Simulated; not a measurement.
# Collinear magnetic orders of SrFeO3

Wanted: the moments of SrFeO3 and the energy of each order that was tried.

Method: PBEsol with U = 4.5 eV on Fe d; plane-wave spin-polarised DFT, collinear, PAW, self-consistent single point; PAW set soft_1.

**What experiment says.**

“Neutron diffraction study of spin and charge ordering in SrFeO(3-delta)” (2012, arxiv:1207.0921) reports for SrFeO3, cubic perovskite, by single-crystal neutron diffraction (floating-zone crystal annealed at 5 kbar oxygen, 2 K): moment (ordered Fe4+ moment in helical phase I) 2.96 ± 0.012 μB.

Most raw output is cut from this account.

## Step 1: The starting structure

Symmetry: Pm-3m, No. 221, cubic system. Conventional cell: a = 3.829 Å, b = 3.829 Å, c = 3.829 Å, α = 90.00°, β = 90.00°, γ = 90.00°. Nearest to Sr lie 12 O at 2.71 Å. Fe has 6 O at 1.91 Å nearest. O has 2 Fe at 1.91 Å and 4 Sr at 2.71 Å nearest. Farther neighbours and most contacts between anions are not listed.

Structure file:

```cif
data_structure
_symmetry_space_group_name_H-M 'P 1'
_symmetry_Int_Tables_number 1
_cell_length_a 3.8288
_cell_length_b 3.8288
_cell_length_c 3.8288
_cell_angle_alpha 90.000
_cell_angle_beta 90.000
_cell_angle_gamma 90.000
_cell_volume 56.13
loop_
_atom_site_label
_atom_site_type_symbol
_atom_site_fract_x
_atom_site_fract_y
_atom_site_fract_z
_atom_site_occupancy
Sr1 Sr 0.00000 0.00000 0.00000 1
Fe2 Fe 0.50000 0.50000 0.50000 1
O3 O 0.00000 0.50000 0.50000 1
O4 O 0.50000 0.00000 0.50000 1
O5 O 0.50000 0.50000 0.00000 1
```

## Step 2: Run 1 (ferro +)

The first start has every moment pointing the same way.

input.yaml reads:

```yaml
crystal:
  lattice:
    - [3.8288137933, 0.0, 0.0]
    - [0.0, 3.8288137933, 0.0]
    - [0.0, 0.0, 3.8288137933]
  atoms:
    - { symbol: Sr, position: [0.0, 0.0, 0.0] }
    - { symbol: Fe, position: [0.5, 0.5, 0.5], spin: 4.0 }
    - { symbol: O, position: [0.0, 0.5, 0.5] }
    - { symbol: O, position: [0.5, 0.0, 0.5] }
    - { symbol: O, position: [0.5, 0.5, 0.0] }
magnetization:
  spin_polarized: true
kpoints:
  mp_grid: { grid: [8, 8, 8] }
hamiltonian:
  xc: pbesol
  hubbard:
    sites: [{ species: Fe, l: d, u_eff: 4.5 }]
    projectors: ortho-atomic
  pseudopotentials: { kind: paw, paw: { folder: soft_1 }, xc_functional: pbe }
scf:
  occupations: { method: fermi_dirac, width: 0.05 }
checkpoint:
  write: ground.run
  compress: false
  write_wavefunctions: false
  write_every: 100000
```

On the command line:

```sh
$ dft run input.yaml --threads 4 --pin off --max-ram 8192MiB --backend cpu --events-out ev --progress --plain --runs-dir out
```

Run time: 3.9 s. Hardware: 4 threads of Intel Xeon Platinum 8259CL at 2.50GHz (Skylake/Cascade Lake), shared host; peak memory 0.46 GiB.

Site moment by atom:

| atom | site moment (μB) |
| --- | --- |
| Sr1 | 0.01 |
| Fe2 | 3.40 |
| O3 | 0.07 |
| O4 | 0.07 |
| O5 | 0.07 |

The run ends ferromagnetic, with moments up to 3.40 μB.

## Step 3: Run 2 (antiferro q=(1/2,1/2,1/2) +−)

Wavevectors q are in fractions of the reciprocal vectors of the first cell as typed.

Now an order with opposed moments, at the same cutoff and smearing.

To compare like with like, the orbital state of the lowest run so far is carried over.

The cell is doubled to 10 atoms to hold this order.

input.yaml reads:

```yaml
crystal:
  lattice:
    - [7.6576275866, 0.0, 0.0]
    - [3.8288137933, 3.8288137933, 0.0]
    - [3.8288137933, 0.0, 3.8288137933]
  atoms:
    - { symbol: Sr, position: [0.0, 0.0, 0.0] }
    - { symbol: Sr, position: [0.5, 0.0, 0.0] }
    - { symbol: Fe, position: [0.75, 0.5, 0.5], spin: 4.0 }
    - { symbol: Fe, position: [0.25, 0.5, 0.5], spin: -4.0 }
    - { symbol: O, position: [0.5, 0.5, 0.5] }
    - { symbol: O, position: [0.0, 0.5, 0.5] }
    - { symbol: O, position: [0.0, 0.0, 0.5] }
    - { symbol: O, position: [0.5, 0.0, 0.5] }
    - { symbol: O, position: [0.0, 0.5, 0.0] }
    - { symbol: O, position: [0.5, 0.5, 0.0] }
magnetization:
  spin_polarized: true
kpoints:
  mp_grid: { grid: [4, 8, 8] }
hamiltonian:
  xc: pbesol
  hubbard:
    occupation_matrices:
      a1_more:
        matrix:
          - [0.8827, 0.0, 0.0, 0.0, 0.0]
          - [0.0, 0.9975, 0.0, 0.0, 0.0]
          - [0.0, 0.0, 0.9975, 0.0, 0.0]
          - [0.0, 0.0, 0.0, 0.8827, 0.0]
          - [0.0, 0.0, 0.0, 0.0, 0.9975]
      a1_less:
        matrix:
          - [0.3204, 0.0, 0.0, 0.0, 0.0]
          - [0.0, 0.1849, 0.0, 0.0, 0.0]
          - [0.0, 0.0, 0.1849, 0.0, 0.0]
          - [0.0, 0.0, 0.0, 0.3204, 0.0]
          - [0.0, 0.0, 0.0, 0.0, 0.1849]
    sites:
      - { site: 2, l: d, u_eff: 4.5, starting_ns: [{ spin: up, occupation_matrix: a1_more }, { spin: down, occupation_matrix: a1_less }] }
      - { site: 3, l: d, u_eff: 4.5, starting_ns: [{ spin: up, occupation_matrix: a1_less }, { spin: down, occupation_matrix: a1_more }] }
    projectors: ortho-atomic
  pseudopotentials: { kind: paw, paw: { folder: soft_1 }, xc_functional: pbe }
scf:
  occupations: { method: fermi_dirac, width: 0.05 }
  lower_state_search: "off"
checkpoint:
  write: ground.run
  compress: false
  write_wavefunctions: false
  write_every: 100000
```

Run time: 5.4 s. Hardware: 4 threads; peak memory 0.66 GiB.

Site moment by atom:

| atom | site moment (μB) |
| --- | --- |
| Sr1 | 0.00 |
| Sr2 | 0.00 |
| Fe3 | 3.27 |
| Fe4 | -3.27 |
| O5 | 0.00 |
| O6 | 0.00 |
| O7 | 0.00 |
| O8 | 0.00 |
| O9 | 0.00 |
| O10 | 0.00 |

The run ends antiferromagnetic, with moments up to 3.27 μB, 66.4 meV an atom above the first run in free energy.

## Step 4: Start 3: antiferro q=(0,1/2,1/2) +−

A self-consistent run from these starting moments shows which magnetic state they lead to.

The shells start from the occupation matrices of the lowest run so far, in the hope that the orders share one orbital state.

The cell is doubled to 10 atoms to hold this order.

This run holds the same structure in another cell (a 7.658 → 3.829 Å, b 5.415 → 7.658 Å, α 60.0 → 45.0°, β 45.0 → 90.0°, γ 45.0 → 90.0°).

input.yaml, the sections that differ from step 3:

```yaml
crystal:
  lattice:
    - [3.8288137933, 0.0, 0.0]
    - [0.0, 7.6576275866, 0.0]
    - [0.0, 3.8288137933, 3.8288137933]
  atoms:
    - { symbol: Sr, position: [0.0, 0.0, 0.0] }
    - { symbol: Sr, position: [0.0, 0.5, 0.0] }
    - { symbol: Fe, position: [0.5, 0.0, 0.5], spin: 4.0 }
    - { symbol: Fe, position: [0.5, 0.5, 0.5], spin: -4.0 }
    - { symbol: O, position: [0.0, 0.0, 0.5] }
    - { symbol: O, position: [0.0, 0.5, 0.5] }
    - { symbol: O, position: [0.5, 0.75, 0.5] }
    - { symbol: O, position: [0.5, 0.25, 0.5] }
    - { symbol: O, position: [0.5, 0.25, 0.0] }
    - { symbol: O, position: [0.5, 0.75, 0.0] }
kpoints:
  mp_grid: { grid: [8, 4, 8] }
# magnetization, hamiltonian, scf, checkpoint: as in step 3
```

Elapsed: 9.7 s, on 4 threads; peak memory 0.83 GiB; 36 s of CPU time.

Site moment by atom:

| atom | site moment (μB) |
| --- | --- |
| Sr1 | 0.00 |
| Sr2 | 0.00 |
| Fe3 | 3.30 |
| Fe4 | -3.30 |
| O5 | 0.04 |
| O6 | -0.04 |
| O7 | 0.00 |
| O8 | 0.00 |
| O9 | 0.00 |
| O10 | 0.00 |

The run ends antiferromagnetic, with moments up to 3.30 μB, 35.0 meV an atom above the first run in free energy.

## Step 5: Order 4, typed as antiferro q=(0,0,1/2) +−

The shells start from the occupation matrices of the lowest run so far, in the hope that the orders share one orbital state.

This order needs a doubled cell of 10 atoms.

This run holds the same structure in another cell (b 7.658 → 3.829 Å, c 5.415 → 7.658 Å, α 45.0 → 90.0°).

input.yaml, the sections that differ from step 4:

```yaml
crystal:
  lattice:
    - [3.8288137933, 0.0, 0.0]
    - [0.0, 3.8288137933, 0.0]
    - [0.0, 0.0, 7.6576275866]
  atoms:
    - { symbol: Sr, position: [0.0, 0.0, 0.0] }
    - { symbol: Sr, position: [0.0, 0.0, 0.5] }
    - { symbol: Fe, position: [0.5, 0.5, 0.25], spin: 4.0 }
    - { symbol: Fe, position: [0.5, 0.5, 0.75], spin: -4.0 }
    - { symbol: O, position: [0.0, 0.5, 0.25] }
    - { symbol: O, position: [0.0, 0.5, 0.75] }
    - { symbol: O, position: [0.5, 0.0, 0.25] }
    - { symbol: O, position: [0.5, 0.0, 0.75] }
    - { symbol: O, position: [0.5, 0.5, 0.0] }
    - { symbol: O, position: [0.5, 0.5, 0.5] }
kpoints:
  mp_grid: { grid: [8, 8, 4] }
# magnetization, hamiltonian, scf, checkpoint: as in step 4
```

Elapsed: 8.1 s, on 4 threads; peak memory 0.81 GiB.

The run ends antiferromagnetic, with moments up to 3.34 μB, 16.3 meV an atom above the first run in free energy.

## Step 6: The states side by side

Lowest of the starts tried; no proof of the ground state. Ranking, by row:

| typed order | final state | order kept | energy over the lowest (meV an atom) | energy (meV a magnetic atom) | largest moment (μB) | net moment (μB a cell) | atoms |
| --- | --- | --- | --- | --- | --- | --- | --- |
| ferro + | ferromagnetic | yes | 0 | 0 | 3.397 | 4.002 | 5 |
| antiferro q=(0,0,1/2) +- | antiferromagnetic | yes | 16.34 | 81.69 | 3.342 | 0 | 10 |
| antiferro q=(0,1/2,1/2) +- | antiferromagnetic | yes | 34.99 | 175 | 3.305 | 0 | 10 |
| antiferro q=(1/2,1/2,1/2) +- | antiferromagnetic | yes | 66.37 | 331.9 | 3.269 | 0 | 10 |

## Step 7: Against a Heisenberg model

Couplings from a run on the lowest state (constrained moments), the nearest shells, then any above a tenth of the largest J:

| pair | distance (Å) | mean J (meV) | range within the shell (meV) |
| --- | --- | --- | --- |
| Fe–Fe | 3.83 | 20.8 | 0 |
| Fe–Fe | 5.41 | -1.76 | 0 |
| Fe–Fe | 6.63 | 0.0862 | 0 |
| Fe–Fe | 7.66 | 2.45 | 0 |
| Fe–Fe | 8.56 | -0.217 | 0 |
| Fe–Fe | 9.38 | 0.0149 | 0 |

With E = −Σ J e·e over ordered pairs, summed pair by pair out to 10.83 Å, the orders cost (meV a magnetic atom):

| typed order | self-consistent | from the couplings |
| --- | --- | --- |
| ferro + | 0.0 | 0.0 |
| antiferro q=(0,0,1/2) +- | 81.7 | 53.4 |
| antiferro q=(0,1/2,1/2) +- | 175.0 | 131.8 |
| antiferro q=(1/2,1/2,1/2) +- | 331.9 | 240.5 |

## Step 8: What came out

- lowest state found: ferromagnetic (typed ferro +)
- largest site moment in that state: 3.40 μB
- net moment a cell in that state: 4 μB
- next state: antiferromagnetic, 81.7 meV a magnetic atom higher

In words: Of the runs that finished, the ferromagnetic state from the start «ferro +» lies lowest, with moments up to 3.40 μB, 82 meV a magnetic atom below the next, an antiferromagnetic state. The moments on Fe change by no more than 4 % between the orders, so they keep their size. The couplings rank the orders as the self-consistent runs do; the largest miss is 91.4 meV, on an order at 332 meV.

What this leaves open: Only free energies at a smearing of 0.05 eV are compared; with states at the Fermi level the differences shift at zero width. Only 4 distinct end states were reached, which is no proof of the ground state: further patterns and wavevectors are not in the ranking. Computed site moments are spin alone, inside a sphere; measured ones hold the orbital part as well. The cell is a computed entry of a database, at its computed volume; whether it is the phase that this substance takes at low temperature was not checked, so the results belong to this structure alone. This state has no gap, for one spin at least. Whether the real crystal is a metal was not checked: correlation or a distortion that this level or cell lacks can open a gap in such compounds, and a U can create order in a metal.

Comparison with the measured values:

```
        quantity  measured  PBEsol with U = 4.5 eV on Fe d
moment (Fe) (μB)      2.96                  3.40 (+14.8 %)
```

Measured values from arxiv:1207.0921 (2012).

Verdict: The moment is off by +14.8 %. No cell relaxation is part of this session.

[Logs and program files are shortened in this print: banners, set-up blocks, solver, clock and traceback lines can be left out without a mark of their own.]

[Logs are printed without paths, hosts, clocks, repeated set-up lines and the standing remarks that a program may print on its own settings, such as how far it seeks lower states.]

[Hosts, paths, dates, database ids (printed as entryN), source tags and the programs' standing remarks are cut or masked in the printed files.]

[Where a cell is said to come from a database of computed structures, the database is the Materials Project.]
